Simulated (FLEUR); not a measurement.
# EuO: which magnetic order is lowest, part 2 of 3

Aim: find out whether EuO carries moments, and which collinear order costs least.

FLEUR MaX-R8.1; LDA (VWN) with U = 6.7 eV, J = 0.7 eV on Eu f; all-electron FLAPW, Dirac cores, scalar-relativistic bands.

So far, largest spin moment in the muffin-tin sphere (μB): step 2 (order 1, typed as ferro +) 6.94.

### Step 3. Order 2, typed as antiferro q=(0,1/2,1/2) +-

An opposed order shows whether neighbours prefer unlike signs.

This order needs a doubled cell of 4 atoms. The mesh is halved along the doubled vector, so that both cells sample the same points. The k list default-1 (kpts.xml, not shown) is a Γ-centred 8×4×8 mesh.

The input, inp.xml:

```
<?xml version="1.0" encoding="UTF-8" standalone="no"?>
<fleurInput fleurInputVersion="0.39">
   <comment>
      EuO
   </comment>
   <calculationSetup>
      <cutoffs Kmax="3.6" Gmax="10.8" GmaxXC="10.8" numbands="0"/>
      <scfLoop itmax="130" minDistance="0.0001" maxIterBroyd="15" imix="Anderson" alpha="0.05" precondParam="0.0" spinf="2.0" sdNocoIR="T"/>
      <coreElectrons ctail="T" frcor="F" kcrel="0" coretail_lmax="0"/>
      <xcFunctional name="vwn" relativisticCorrections="F"/>
      <magnetism jspins="2"/>
      <soc l_soc="F" theta="0.0" phi="0.0" spav="F"/>
      <expertModes spex="0" secvar="F"/>
      <geometryOptimization l_f="F" forcealpha="1.0" forcemix="BFGS" epsdisp="0.00001" epsforce="0.00001"/>
      <ldaU l_linMix="F" mixParam="0.05" spinf="1.0"/>
   </calculationSetup>
   <cell>
      <bzIntegration valenceElectrons="46.0" mode="hist" fermiSmearingEnergy="0.00110248">
         <kPointListSelection listName="default-1"/>
         <xi:include xmlns:xi="http://www.w3.org/2001/XInclude" href="kpts.xml"> </xi:include>
      </bzIntegration>
      <xi:include xmlns:xi="http://www.w3.org/2001/XInclude" href="sym.xml"> </xi:include>
      <bulkLattice scale="1.0">
         <bravaisMatrix>
            <row-1>    0.0000000000000000     4.8602811061649698     4.8602811061649698</row-1>
            <row-2>    9.7205622123299396     0.0000000000000000     9.7205622123299396</row-2>
            <row-3>    9.7205622123299396     4.8602811061649698     4.8602811061649698</row-3>
         </bravaisMatrix>
      </bulkLattice>
   </cell>
   <atomSpecies>
      <species name="Europium (7.000" element="Eu" atomicNumber="63">
         <mtSphere radius="2.8" gridPoints="925" logIncrement="0.014"/>
         <atomicCutoffs lmax="10" lnonsphr="8"/>
         <electronConfig flipSpins="F">
            <coreConfig>(1s1/2) (2s1/2) (2p1/2) (2p3/2) (3s1/2) (3p1/2) (3p3/2) (4s1/2) (3d3/2) (3d5/2) (4p1/2) (4p3/2) (4d3/2) (4d5/2)</coreConfig>
            <valenceConfig>(5s1/2) (5p1/2) (5p3/2) (6s1/2) (4f5/2) (4f7/2)</valenceConfig>
            <stateOccupation state="(4f5/2)" spinUp="3.0" spinDown="0.0"/>
            <stateOccupation state="(4f7/2)" spinUp="4.0" spinDown="0.0"/>
         </electronConfig>
         <energyParameters s="6" p="6" d="5" f="4"/>
         <ldaU l="3" U="6.7" J="0.7" l_amf="F"/>
         <lo type="SCLO" l="0" n="5" eDeriv="0"/>
         <lo type="SCLO" l="1" n="5" eDeriv="0"/>
      </species>
      <species name="Europium (-7.000" element="Eu" atomicNumber="63">
         <mtSphere radius="2.8" gridPoints="925" logIncrement="0.014"/>
         <atomicCutoffs lmax="10" lnonsphr="8"/>
         <electronConfig flipSpins="F">
            <coreConfig>(1s1/2) (2s1/2) (2p1/2) (2p3/2) (3s1/2) (3p1/2) (3p3/2) (4s1/2) (3d3/2) (3d5/2) (4p1/2) (4p3/2) (4d3/2) (4d5/2)</coreConfig>
            <valenceConfig>(5s1/2) (5p1/2) (5p3/2) (6s1/2) (4f5/2) (4f7/2)</valenceConfig>
            <stateOccupation state="(4f5/2)" spinUp="0.0" spinDown="3.0"/>
            <stateOccupation state="(4f7/2)" spinUp="0.0" spinDown="4.0"/>
         </electronConfig>
         <energyParameters s="6" p="6" d="5" f="4"/>
         <ldaU l="3" U="6.7" J="0.7" l_amf="F"/>
         <lo type="SCLO" l="0" n="5" eDeriv="0"/>
         <lo type="SCLO" l="1" n="5" eDeriv="0"/>
      </species>
      <species name="Oxygen (O)" element="O" atomicNumber="8">
         <mtSphere radius="1.71" gridPoints="565" logIncrement="0.019"/>
         <atomicCutoffs lmax="6" lnonsphr="4"/>
         <electronConfig flipSpins="F">
            <coreConfig>(1s1/2)</coreConfig>
            <valenceConfig>(2s1/2) (2p1/2) (2p3/2)</valenceConfig>
            <stateOccupation state="(2p1/2)" spinUp="0.666667" spinDown="0.666667"/>
            <stateOccupation state="(2p3/2)" spinUp="1.333333" spinDown="1.333333"/>
         </electronConfig>
         <energyParameters s="2" p="2" d="3" f="4"/>
      </species>
   </atomSpecies>
   <atomGroups>
      <atomGroup species="Europium (7.000">
         <relPos label="                   1">.0000000000 .0000000000 .0000000000</relPos>
         <force calculate="T" relaxXYZ="TTT"/>
      </atomGroup>
      <atomGroup species="Europium (-7.000">
         <relPos label="                   2">.0000000000 1.000/2.000 .0000000000</relPos>
         <force calculate="T" relaxXYZ="TTT"/>
      </atomGroup>
      <atomGroup species="Oxygen (O)">
         <relPos label="                   3">1.000/2.000 .0000000000 1.000/2.000</relPos>
         <force calculate="T" relaxXYZ="TTT"/>
      </atomGroup>
      <atomGroup species="Oxygen (O)">
         <relPos label="                   4">1.000/2.000 1.000/2.000 1.000/2.000</relPos>
         <force calculate="T" relaxXYZ="TTT"/>
      </atomGroup>
   </atomGroups>
   <output dos="F" band="F" slice="F">
      <bandDOS minEnergy="-.5*Htr" maxEnergy="0.5*Htr" sigma="0.015" storeEVData="T"/>
      <plotting iplot="0" polar="F">
         <plot TwoD="T" vec1="  1.0  0.0  0.0" vec2="  0.0  1.0  0.0" vec3="  0.0  0.0  1.0" zero="  0.0  0.0  0.0" file="plot"/>
      </plotting>
      <moessbauerParams electricFieldGradient="F" isomerShift="F" coreHyperfine="F" valenceHyperfine="F"/>
   </output>
</fleurInput>
```

The input, crystal.txt:

```
EuO
&input film=F cartesian=F /
0.00000000000  2.57195000000  2.57195000000
5.14390000000  0.00000000000  5.14390000000
5.14390000000  2.57195000000  2.57195000000
1.8897261246
1.0 1.0 1.0

4
63 0.00000000000  0.00000000000  0.00000000000 : 7.000
63 0.00000000000  0.50000000000  0.00000000000 : -7.000
8 0.50000000000  0.00000000000  0.50000000000
8 0.50000000000  0.50000000000  0.50000000000

&kpt div1=8 div2=4 div3=8 gamma=T /
```

Command:

```bash
> OMP_NUM_THREADS=1 inpgen -f crystal.txt > inpgen.log  # inp.xml is then edited as shown
> OMP_NUM_THREADS=1 mpirun -n 4 fleur_MPI > fleur.log
```

Log:

```text
[banner, memory and clock lines left out]
Welcome to FLEUR        (www.flapw.de)
      MaX-Release 8.1          (www.max-centre.eu)

 ========== k-point set info ==========
 Selected k-point list: default-1
 k-point list type: mesh
 0 x 0 x 0
 Number of k points: 80

 ------------Calculation Setup---------------------------
 Number of PE/node        :            4
 Number of OMP-threads    :            1
 k-points in parallel     :            4
 pe's per k-point         :            1
 No of k-point loops      :           20
 Eigenvalue solver        :       lapack
 Number of basis functions:          404
 Approximate size of matrices (H+S) per k-point:         0.002 GB
 Iteration:     1   Distance:      19.55040280 me/bohr^3
 Iteration:     2   Distance:      16.01785818 me/bohr^3
 Iteration:     3   Distance:       6.28222937 me/bohr^3
 Iteration:     4   Distance:       5.56243246 me/bohr^3
 Iteration:     5   Distance:       4.13198695 me/bohr^3
 Iteration:     6   Distance:       0.94106496 me/bohr^3
 Iteration:     7   Distance:       0.91513039 me/bohr^3
 Iteration:     8   Distance:       0.51746899 me/bohr^3
 Iteration:     9   Distance:       0.05345886 me/bohr^3
 Iteration:    10   Distance:       0.02800854 me/bohr^3
 Iteration:    11   Distance:       0.01724191 me/bohr^3
 Iteration:    12   Distance:       0.00794840 me/bohr^3
 Iteration:    13   Distance:       0.01114176 me/bohr^3
 Iteration:    14   Distance:       0.00069607 me/bohr^3
 Iteration:    15   Distance:       0.00021028 me/bohr^3
 Iteration:    16   Distance:       0.00016381 me/bohr^3
 Iteration:    17   Distance:       0.00004493 me/bohr^3

 ********************************************************************
 Run finished successfully
 Stop message:
   all done
 ********************************************************************

--- out.xml (last complete iteration) ---
<iteration numberForCurrentRun="   17" overallNumber="   17">
         [... left out ...]
         <bandgap value="0.5844468200" units="eV"/>
         <sumValenceSingleParticleEnergies value="-3.6350663851" units="Htr"/>
         <FermiEnergy value="0.2932093364" units="Htr"/>
         <valenceDensity>
            <mtCharges spin="1">
               <mtCharge atomType="1" total="11.1043391" s="1.0474675" p="2.9476796" d="0.2154643" f="6.8845981"/>
               <mtCharge atomType="2" total="4.1924066" s="1.0406472" p="2.9182346" d="0.1863438" f="0.0379863"/>
               <mtCharge atomType="3" total="2.7064807" s="0.8262911" p="1.8771293" d="0.0025334" f="0.0004363"/>
               <mtCharge atomType="4" total="2.6765891" s="0.8242809" p="1.8484818" d="0.0031814" f="0.0005372"/>
            </mtCharges>
            <mtCharges spin="2">
               <mtCharge atomType="1" total="4.1924066" s="1.0406472" p="2.9182346" d="0.1863438" f="0.0379863"/>
               <mtCharge atomType="2" total="11.1043391" s="1.0474675" p="2.9476796" d="0.2154643" f="6.8845981"/>
               <mtCharge atomType="3" total="2.6765891" s="0.8242809" p="1.8484818" d="0.0031814" f="0.0005372"/>
               <mtCharge atomType="4" total="2.7064807" s="0.8262911" p="1.8771293" d="0.0025334" f="0.0004363"/>
            </mtCharges>
            <spinDependentCharge spin="1" total="23.0000000" interstitial="2.3201845" mtSpheres="20.6798155"/>
            <spinDependentCharge spin="2" total="23.0000000" interstitial="2.3201845" mtSpheres="20.6798155"/>
            <totalCharge value="46.0000000000"/>
         </valenceDensity>
         [... left out ...]
         <magneticMomentsInMTSpheres units="muBohr">
            <globalMagMoment atomType="1" vec="0.00000   0.00000   6.91193"/>
            <localMagMoment atomType="1" vec="0.00000   0.00000   6.91193"/>
            <globalMagMoment atomType="2" vec="0.00000   0.00000  -6.91193"/>
            <localMagMoment atomType="2" vec="0.00000   0.00000  -6.91193"/>
            <globalMagMoment atomType="3" vec="0.00000   0.00000   0.02989"/>
            <localMagMoment atomType="3" vec="0.00000   0.00000   0.02989"/>
            <globalMagMoment atomType="4" vec="0.00000   0.00000  -0.02989"/>
            <localMagMoment atomType="4" vec="0.00000   0.00000  -0.02989"/>
         </magneticMomentsInMTSpheres>
         [... left out ...]
         <totalEnergy value="   -21840.0878732038" units="Htr">
            <sumOfEigenvalues value="   -13403.6927779510">
               <coreElectrons value="-13400.0577115660"/>
               <valenceElectrons value="-3.6350663851"/>
            </sumOfEigenvalues>
            <densityCoulombPotentialIntegral value="-36483.0034915797"/>
            <densityEffectivePotentialIntegral value="-37131.5285794537"/>
            <chargeDenXCDenIntegral value="-488.8649369828"/>
            <FockExchangeEnergyValence value="0.0000000000"/>
            <FockExchangeEnergyCore value="0.0000000000"/>
         [... left out ...]
            <dftUCorrection value="-1.4930886596"/>
            <tkbTimesEntropy value="0.0000000000"/>
            <freeEnergy value="-21840.0878732038"/>
            <extrapolationTo0K value="-21840.0878732038"/>
         </totalEnergy>
         [... left out ...]
         <ldaUDensityMatrixConvergence>
            <distance spin="1" distance="0.000001"/>
            <distance spin="2" distance="0.000001"/>
         </ldaUDensityMatrixConvergence>
         <densityConvergence units="me/bohr^3">
            <chargeDensity spin="1" distance="0.0000303201"/>
            <chargeDensity spin="2" distance="0.0000303201"/>
            <overallChargeDensity distance="0.0000449322"/>
            <spinDensity distance="0.0000407228"/>
         </densityConvergence>
      </iteration>
```

Wall time 63 s (4 MPI ranks of Arm Neoverse V1, shared host); peak memory 0.39 GiB; 4.2 min of CPU time.

Spin moment in the muffin-tin sphere by atom:

```
atom  spin moment in the muffin-tin sphere (μB)
 Eu1                                       6.91
 Eu2                                      -6.91
  O3                                       0.03
  O4                                      -0.03
```

Read from the output:

* free energy: -594299.0668 eV
* program's band gap on this mesh (in a metal only a level spacing): 0.5844 eV
* magnetization: 0 μB
* final state: antiferromagnetic

It lies 22.0 meV a seeded atom over the first start, and its largest moment is 6.91 μB against 6.94 μB.

### Step 4. Start 3: antiferro q=(0,0,1/2) +-

Another pattern of signs weighs the neighbour shells otherwise.

This order needs a doubled cell of 4 atoms. The mesh is halved along the doubled vector, so that both cells sample the same points. The k list default-1 (kpts.xml, not shown) is a Γ-centred 8×8×4 mesh.

inp.xml, as its differences from that of step 3:

```diff
@@ -25,4 +25,4 @@
             <row-1>    0.0000000000000000     4.8602811061649698     4.8602811061649698</row-1>
-            <row-2>    9.7205622123299396     0.0000000000000000     9.7205622123299396</row-2>
-            <row-3>    9.7205622123299396     4.8602811061649698     4.8602811061649698</row-3>
+            <row-2>    4.8602811061649698     0.0000000000000000     4.8602811061649698</row-2>
+            <row-3>    9.7205622123299396     9.7205622123299396     0.0000000000000000</row-3>
          </bravaisMatrix>
@@ -77,3 +77,3 @@
       <atomGroup species="Europium (-7.000">
-         <relPos label="                   2">.0000000000 1.000/2.000 .0000000000</relPos>
+         <relPos label="                   2">.0000000000 .0000000000 1.000/2.000</relPos>
          <force calculate="T" relaxXYZ="TTT"/>
@@ -81,7 +81,4 @@
       <atomGroup species="Oxygen (O)">
-         <relPos label="                   3">1.000/2.000 .0000000000 1.000/2.000</relPos>
-         <force calculate="T" relaxXYZ="TTT"/>
-      </atomGroup>
-      <atomGroup species="Oxygen (O)">
-         <relPos label="                   4">1.000/2.000 1.000/2.000 1.000/2.000</relPos>
+         <relPos label="                   3">1.000/2.000 1.000/2.000 1.000/4.000</relPos>
+         <relPos label="                   4">1.000/2.000 1.000/2.000 -1.000/4.000</relPos>
          <force calculate="T" relaxXYZ="TTT"/>
```

The input, crystal.txt:

```
EuO
&input film=F cartesian=F /
0.00000000000  2.57195000000  2.57195000000
2.57195000000  0.00000000000  2.57195000000
5.14390000000  5.14390000000  0.00000000000
1.8897261246
1.0 1.0 1.0

4
63 0.00000000000  0.00000000000  0.00000000000 : 7.000
63 0.00000000000  0.00000000000  0.50000000000 : -7.000
8 0.50000000000  0.50000000000  0.25000000000
8 0.50000000000  0.50000000000  0.75000000000

&kpt div1=8 div2=8 div3=4 gamma=T /
```

Log:

```text
[banner, memory and clock lines left out]
Welcome to FLEUR        (www.flapw.de)
      MaX-Release 8.1          (www.max-centre.eu)

 ========== k-point set info ==========
 Selected k-point list: default-1
 k-point list type: mesh
 0 x 0 x 0
 Number of k points: 80

 [... set-up left out ...]
 Iteration:     1   Distance:      19.55405855 me/bohr^3
 Iteration:     2   Distance:      16.01820731 me/bohr^3
 Iteration:     3   Distance:       6.28217978 me/bohr^3
 Iteration:     4   Distance:       5.56492708 me/bohr^3
 Iteration:     5   Distance:       4.08752684 me/bohr^3
[...]
[... left out ...]
            <freeEnergy value="-21840.0881069744"/>
            <extrapolationTo0K value="-21840.0881069744"/>
         </totalEnergy>
         [... left out ...]
         <ldaUDensityMatrixConvergence>
            <distance spin="1" distance="0.000001"/>
            <distance spin="2" distance="0.000001"/>
         </ldaUDensityMatrixConvergence>
         <densityConvergence units="me/bohr^3">
            <chargeDensity spin="1" distance="0.0000099016"/>
            <chargeDensity spin="2" distance="0.0000099016"/>
            <overallChargeDensity distance="0.0000165159"/>
            <spinDensity distance="0.0000109265"/>
         </densityConvergence>
      </iteration>
```

It took 56 s on 4 MPI ranks; peak memory 0.37 GiB; 3.7 min of CPU time.

Spin moment in the muffin-tin sphere by atom:

```
atom  spin moment in the muffin-tin sphere (μB)
 Eu1                                       6.92
 Eu2                                      -6.92
  O3                                       0.00
  O4                                       0.00
```

Read from the output:

| Property | Result |
| --- | --- |
| free energy | -594299.0731 eV |
| program's band gap on this mesh (in a metal only a level spacing) | 0.7295 eV |
| magnetization | 0 μB |
| final state | antiferromagnetic |

It lies 18.9 meV a seeded atom over the first start, and its largest moment is 6.92 μB against 6.94 μB.

### Step 5. A faulty input

A slip in the input shows what the program catches and what it lets pass.

The input, inp.xml:

```
<?xml version="1.0" encoding="UTF-8" standalone="no"?>
<fleurInput fleurInputVersion="0.39">
   <comment>
      EuO
   </comment>
   <calculationSetup>
      <cutoffs Kmax="3.6" Gmax="10.8" GmaxXC="10.8" numbands="0"/>
      <scfLoop itmax="100" minDistance="0.0001" maxIterBroyd="15" imix="Anderson" alpha="0.05" precondParam="0.0" spinf="2.0" sdNocoIR="T"/>
      <coreElectrons ctail="T" frcor="F" kcrel="0" coretail_lmax="0"/>
      <xcFunctional name="vwn" relativisticCorrections="F"/>
      <magnetism jspins="2"/>
      <soc l_soc="F" theta="0.0" phi="0.0" spav="F"/>
      <expertModes spex="0" secvar="F"/>
      <geometryOptimization l_f="F" forcealpha="1.0" forcemix="BFGS" epsdisp="0.00001" epsforce="0.00001"/>
      <ldaU l_linMix="F" mixParam="0.05" spinf="1.0"/>
   </calculationSetup>
   <cell>
      <bzIntegration valenceElectrons="23.0" mode="hist" fermiSmearingEnergy="0.00110248">
         <kPointListSelection listName="mesh"/>
         <xi:include xmlns:xi="http://www.w3.org/2001/XInclude" href="kpts.xml"> </xi:include>
      </bzIntegration>
      <xi:include xmlns:xi="http://www.w3.org/2001/XInclude" href="sym.xml"> </xi:include>
      <bulkLattice scale="1.0">
         <bravaisMatrix>
            <row-1>    0.0000000000000000     4.8602811061649698     4.8602811061649698</row-1>
            <row-2>    4.8602811061649698     0.0000000000000000     4.8602811061649698</row-2>
            <row-3>    4.8602811061649698     4.8602811061649698     0.0000000000000000</row-3>
         </bravaisMatrix>
      </bulkLattice>
   </cell>
   <atomSpecies>
      <species name="Europium (7.000" element="Eu" atomicNumber="63">
         <mtSphere radius="2.8" gridPoints="925" logIncrement="0.014"/>
         <atomicCutoffs lmax="10" lnonsphr="8"/>
         <electronConfig flipSpins="F">
            <coreConfig>(1s1/2) (2s1/2) (2p1/2) (2p3/2) (3s1/2) (3p1/2) (3p3/2) (4s1/2) (3d3/2) (3d5/2) (4p1/2) (4p3/2) (4d3/2) (4d5/2)</coreConfig>
            <valenceConfig>(5s1/2) (5p1/2) (5p3/2) (6s1/2) (4f5/2) (4f7/2)</valenceConfig>
            <stateOccupation state="(4f5/2)" spinUp="3.0" spinDown="0.0"/>
            <stateOccupation state="(4f7/2)" spinUp="4.0" spinDown="0.0"/>
         </electronConfig>
         <energyParameters s="6" p="6" d="5" f="4"/>
         <ldaU l="3" U="6.7" J="0.7" l_amf="F"/>
         <lo type="SCLO" l="0" n="5" eDeriv="0"/>
         <lo type="SCLO" l="1" n="5" eDeriv="0"/>
      </species>
      <species name="Oxygen (O)" element="O" atomicNumber="8">
         <mtSphere radius="1.71" gridPoints="565" logIncrement="0.019"/>
         <atomicCutoffs lmax="6" lnonsphr="4"/>
         <electronConfig flipSpins="F">
            <coreConfig>(1s1/2)</coreConfig>
            <valenceConfig>(2s1/2) (2p1/2) (2p3/2)</valenceConfig>
            <stateOccupation state="(2p1/2)" spinUp="0.666667" spinDown="0.666667"/>
            <stateOccupation state="(2p3/2)" spinUp="1.333333" spinDown="1.333333"/>
         </electronConfig>
         <energyParameters s="2" p="2" d="3" f="4"/>
      </species>
   </atomSpecies>
   <atomGroups>
      <atomGroup species="Europium (7.000">
         <relPos label="                   1">.0000000000 .0000000000 .0000000000</relPos>
         <force calculate="T" relaxXYZ="TTT"/>
      </atomGroup>
      <atomGroup species="Oxygen (O)">
         <relPos label="                   2">1.000/2.000 1.000/2.000 1.000/2.000</relPos>
         <force calculate="T" relaxXYZ="TTT"/>
      </atomGroup>
   </atomGroups>
   <output dos="F" band="F" slice="F">
      <bandDOS minEnergy="-.5*Htr" maxEnergy="0.5*Htr" sigma="0.015" storeEVData="T"/>
      <plotting iplot="0" polar="F">
         <plot TwoD="T" vec1="  1.0  0.0  0.0" vec2="  0.0  1.0  0.0" vec3="  0.0  0.0  1.0" zero="  0.0  0.0  0.0" file="plot"/>
      </plotting>
      <moessbauerParams electricFieldGradient="F" isomerShift="F" coreHyperfine="F" valenceHyperfine="F"/>
   </output>
</fleurInput>
```

The input, crystal.txt:

```
EuO
&input film=F cartesian=F /
0.00000000000  2.57195000000  2.57195000000
2.57195000000  0.00000000000  2.57195000000
2.57195000000  2.57195000000  0.00000000000
1.8897261246
1.0 1.0 1.0

2
63 0.00000000000  0.00000000000  0.00000000000 : 7.000
8 0.50000000000  0.50000000000  0.50000000000

&kpt div1=8 div2=8 div3=8 gamma=T /
```

Command:

```bash
> OMP_NUM_THREADS=1 inpgen -f crystal.txt > inpgen.log  # inp.xml is then edited as shown
> OMP_NUM_THREADS=4 fleur_MPI > fleur.log
```

Log:

```text
Welcome to FLEUR        (www.flapw.de)
      MaX-Release 8.1          (www.max-centre.eu)
**************FLEUR-Error*****************
Error message: No kPointList named: mesh found.
Error from PE:0/1
*****************************************
```

The job ended after 2.5 s (1 MPI rank; peak memory 0.09 GiB).

The program refused the input before any cycle.

The program's message: “No kPointList named: mesh found.”

The fault in the input: a k list that isn't there.

listName must name a list in kpts.xml.

[end of part 2 of 3]

[Logs and program files are shortened in this print: banners, set-up blocks, solver, clock and traceback lines can be left out without a mark of their own.]

[Logs are printed without paths, hosts, clocks, repeated set-up lines and the standing remarks that a program may print on its own settings, such as how far it seeks lower states.]

[Hosts, paths, dates, database ids (printed as entryN), source tags and the programs' standing remarks are cut or masked in the printed files.]

[Where a cell is said to come from a database of computed structures, the database is the Materials Project.]
